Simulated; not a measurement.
# Magnetic state of GdAlGa from several starts

Wanted: the moments of GdAlGa and the energy of each order that was tried.

Main program and level: unnamed code; PBEsol with U = 6 eV on Gd f; plane-wave spin-polarised DFT, collinear, default PAW files, self-consistent single point.

Most raw output is cut from this account.

## Step 1: Starting point

Symmetry: P-6m2, No. 187, hexagonal system. The conventional cell has a = 4.450 Å, b = 4.450 Å, c = 3.714 Å, α = 90.00°, β = 90.00°, γ = 120.00°. Nearest to Gd lie 6 Ga at 3.17 Å and 6 Al at 3.17 Å. Nearest to Al lie 3 Ga at 2.57 Å and 6 Gd at 3.17 Å. Ga has 3 Al at 2.57 Å and 6 Gd at 3.17 Å nearest. Farther neighbours are not listed.

## Step 2: Start 1: ferro +

The density is converged from the given moments; the state reached depends on that start.

All moments start parallel, the simplest order.

File input.yaml:

```yaml
crystal:
  lattice:
    - [4.4499260338, 0.0, 0.0]
    - [-2.2249630169, 3.8537489902, 0.0]
    - [0.0, 0.0, 3.714484]
  atoms:
    - { symbol: Gd, position: [0.66666667, 0.33333333, 0.0], spin: 7.0 }
    - { symbol: Al, position: [0.0, 0.0, 0.5] }
    - { symbol: Ga, position: [0.33333333, 0.66666667, 0.5] }
magnetization:
  spin_polarized: true
kpoints:
  mp_grid: { grid: [10, 10, 10] }
hamiltonian:
  xc: pbesol
  hubbard:
    sites: [{ species: Gd, l: f, u_eff: 6.0 }]
    projectors: ortho-atomic
scf:
  occupations: { method: fermi_dirac, width: 0.1 }
  lower_state_search: "off"
checkpoint:
  write: ground.run
  compress: false
  write_wavefunctions: false
  write_every: 100000
```

Launch:

```bash
$ dft run input.yaml --threads 4 --pin off --max-ram 8192MiB --backend cpu --events-out ev --progress --plain --runs-dir out
```

It took 13 s on 4 threads of Arm Neoverse V2, shared host; peak memory 0.6 GiB; 47 s of CPU time.

Site moment by atom:

| atom | site moment (μB) |
| --- | --- |
| Gd1 | 7.12 |
| Al2 | -0.01 |
| Ga3 | -0.02 |

The run ends ferromagnetic, with moments up to 7.12 μB.

## Step 3: Run 2 (antiferro q=(0,0,1/2) +−)

Wavevectors q are in fractions of the reciprocal vectors of the first cell as typed.

Now an order with opposed moments, at the same cutoff and smearing.

The cell is doubled to 6 atoms to hold this order.

input.yaml, the sections that differ from step 2:

```yaml
crystal:
  lattice:
    - [4.4499260338, 0.0, 0.0]
    - [-2.2249630169, 3.8537489902, 0.0]
    - [0.0, 0.0, 7.428968]
  atoms:
    - { symbol: Gd, position: [0.66666667, 0.33333333, 0.0], spin: 7.0 }
    - { symbol: Gd, position: [0.66666667, 0.33333333, 0.5], spin: -7.0 }
    - { symbol: Al, position: [0.0, 0.0, 0.25] }
    - { symbol: Al, position: [0.0, 0.0, 0.75] }
    - { symbol: Ga, position: [0.33333333, 0.66666667, 0.25] }
    - { symbol: Ga, position: [0.33333333, 0.66666667, 0.75] }
kpoints:
  mp_grid: { grid: [10, 10, 5] }
output:
  write_density: true
  write_potential: true
  elf: true
  volumetric_format: npy
# magnetization, hamiltonian, scf, checkpoint: as in step 2
```

It took 12 s on 4 threads; peak memory 0.74 GiB.

Site moment by atom:

| atom | site moment (μB) |
| --- | --- |
| Gd1 | 7.11 |
| Gd2 | -7.11 |
| Al3 | 0.00 |
| Al4 | 0.00 |
| Ga5 | 0.00 |
| Ga6 | 0.00 |

The run ends antiferromagnetic, with moments up to 7.11 μB, 1.04 meV an atom above the first run in free energy.

## Step 4: Order 3, typed as antiferro q=(0,1/2,0) +−

This order needs a doubled cell of 6 atoms.

This run holds the same structure in another cell (b 4.450 → 8.900 Å, c 7.429 → 3.714 Å).

input.yaml, the sections that differ from step 3:

```yaml
crystal:
  lattice:
    - [4.4499260338, 0.0, 0.0]
    - [-4.4499260338, 7.7074979804, 0.0]
    - [0.0, 0.0, 3.714484]
  atoms:
    - { symbol: Gd, position: [0.66666667, 0.166666665, 0.0], spin: 7.0 }
    - { symbol: Gd, position: [0.66666667, 0.666666665, 0.0], spin: -7.0 }
    - { symbol: Al, position: [0.0, 0.0, 0.5] }
    - { symbol: Al, position: [0.0, 0.5, 0.5] }
    - { symbol: Ga, position: [0.33333333, 0.333333335, 0.5] }
    - { symbol: Ga, position: [0.33333333, 0.833333335, 0.5] }
kpoints:
  mp_grid: { grid: [10, 5, 10] }
# magnetization, hamiltonian, scf, checkpoint: as in step 3
# output: removed
```

Elapsed: 38 s, on 4 threads; peak memory 1.2 GiB.

Site moment by atom:

| atom | site moment (μB) |
| --- | --- |
| Gd1 | 7.14 |
| Gd2 | -7.14 |
| Al3 | 0.00 |
| Al4 | 0.00 |
| Ga5 | 0.00 |
| Ga6 | 0.00 |

The run ends antiferromagnetic, with moments up to 7.14 μB, 1.83 meV an atom below the first run in free energy.

## Step 5: Order 4, typed as antiferro q=(0,1/2,1/2) +−

This order needs a doubled cell of 6 atoms.

This run holds the same structure in another cell (c 3.714 → 5.796 Å, α 90.0 → 39.9°, β 90.0 → 112.6°).

input.yaml, the sections that differ from step 4:

```yaml
crystal:
  lattice:
    - [4.4499260338, 0.0, 0.0]
    - [-4.4499260338, 7.7074979804, 0.0]
    - [-2.2249630169, 3.8537489902, 3.714484]
  atoms:
    - { symbol: Gd, position: [0.66666667, 0.166666665, 0.0], spin: 7.0 }
    - { symbol: Gd, position: [0.66666667, 0.666666665, 0.0], spin: -7.0 }
    - { symbol: Al, position: [0.0, 0.75, 0.5] }
    - { symbol: Al, position: [0.0, 0.25, 0.5] }
    - { symbol: Ga, position: [0.33333333, 0.083333335, 0.5] }
    - { symbol: Ga, position: [0.33333333, 0.583333335, 0.5] }
# magnetization, kpoints, hamiltonian, scf, checkpoint: as in step 4
```

Run time: 21 s. Hardware: 4 threads; peak memory 1.1 GiB.

The run ends antiferromagnetic, with moments up to 7.16 μB, 3.63 meV an atom below the first run in free energy.

## Step 6: Energies of the orders

Lowest of the starts tried; no proof of the ground state. Ranking, by row:

| typed order | final state | order kept | energy over the lowest (meV an atom) | energy (meV a magnetic atom) | largest moment (μB) | net moment (μB a cell) | atoms |
| --- | --- | --- | --- | --- | --- | --- | --- |
| antiferro q=(0,1/2,1/2) +- | antiferromagnetic | yes | 0 | 0 | 7.159 | 0 | 6 |
| antiferro q=(0,1/2,0) +- | antiferromagnetic | yes | 1.799 | 5.396 | 7.142 | 0 | 6 |
| ferro + | ferromagnetic | yes | 3.626 | 10.88 | 7.124 | 7.22 | 3 |
| antiferro q=(0,0,1/2) +- | antiferromagnetic | yes | 4.662 | 13.99 | 7.111 | 0 | 6 |

## Step 7: Against a Heisenberg model

Couplings from a run on the lowest state (constrained moments), the nearest shells, then any above a tenth of the largest J:

| pair | distance (Å) | mean J (meV) | range within the shell (meV) |
| --- | --- | --- | --- |
| Gd–Gd | 3.71 | -0.601 | 0 |
| Gd–Gd | 4.45 | -1.13 | 0.039 |
| Gd–Gd | 5.80 | 0.363 | 0.015 |
| Gd–Gd | 7.43 | -0.542 | 0 |
| Gd–Gd | 7.71 | 0.0442 | 0 |
| Gd–Gd | 8.56 | -0.164 | 0.010 |
| Gd–Gd | 8.66 | -0.0928 | 0.0062 |
| Gd–Gd | 8.90 | 0.0654 | 0 |

With E = −Σ J e·e over ordered pairs, summed pair by pair out to 11.77 Å, the orders cost (meV a magnetic atom):

| typed order | self-consistent | from the couplings |
| --- | --- | --- |
| antiferro q=(0,1/2,1/2) +- | 0.0 | 0.0 |
| antiferro q=(0,1/2,0) +- | 5.4 | 4.5 |
| ferro + | 10.9 | 11.5 |
| antiferro q=(0,0,1/2) +- | 14.0 | 13.5 |

## Step 8: Results

```
lowest state found                : antiferromagnetic (typed antiferro q=(0,1/2,1/2) +−)
largest site moment in that state : 7.16 μB
net moment a cell in that state   : 0 μB
next state                        : antiferromagnetic, 5.40 meV a magnetic atom higher
```

Of the runs that finished, the antiferromagnetic state from the start «antiferro q=(0,1/2,1/2) +−» lies lowest, with moments up to 7.16 μB, 5.4 meV a magnetic atom below the next, another antiferromagnetic state. The moments on Gd change by no more than 1 % between the orders, so they keep their size. A coupling run on the lowest state with moments reads a negative rotation (-4.5 meV a cell at q = (0.40, -0.40, -0.20) of its cell, a point of a coarse mesh), so another order, collinear or not, may lie lower; for orders in the ranking the self-consistent energies outweigh this reading. The couplings rank the orders as the self-consistent runs do; the largest miss is 0.941 meV, on an order at 5.40 meV. These are free energies at a smearing of 0.1 eV; extrapolated to zero width the step to the next state is 6.84 meV a magnetic atom.

Caveats: Only free energies at a smearing of 0.1 eV are compared; with states at the Fermi level the differences shift at zero width. Only 4 distinct collinear end states were compared; further patterns, canted and longer-period orders are not in the ranking. The cell is a computed entry of a database, at its computed volume; whether it is the phase that this substance takes at low temperature was not checked, so the results belong to this structure alone. The program's own search for lower states was off in the run that this rests on. The 4f shell is half filled, so it carries no orbital moment to first order.

[Logs and program files are shortened in this print: banners, set-up blocks, solver, clock and traceback lines can be left out without a mark of their own.]

[Logs are printed without paths, hosts, clocks, repeated set-up lines and the standing remarks that a program may print on its own settings, such as how far it seeks lower states.]

[Hosts, paths, dates, database ids (printed as entryN), source tags and the programs' standing remarks are cut or masked in the printed files.]

[Where a cell is said to come from a database of computed structures, the database is the Materials Project.]
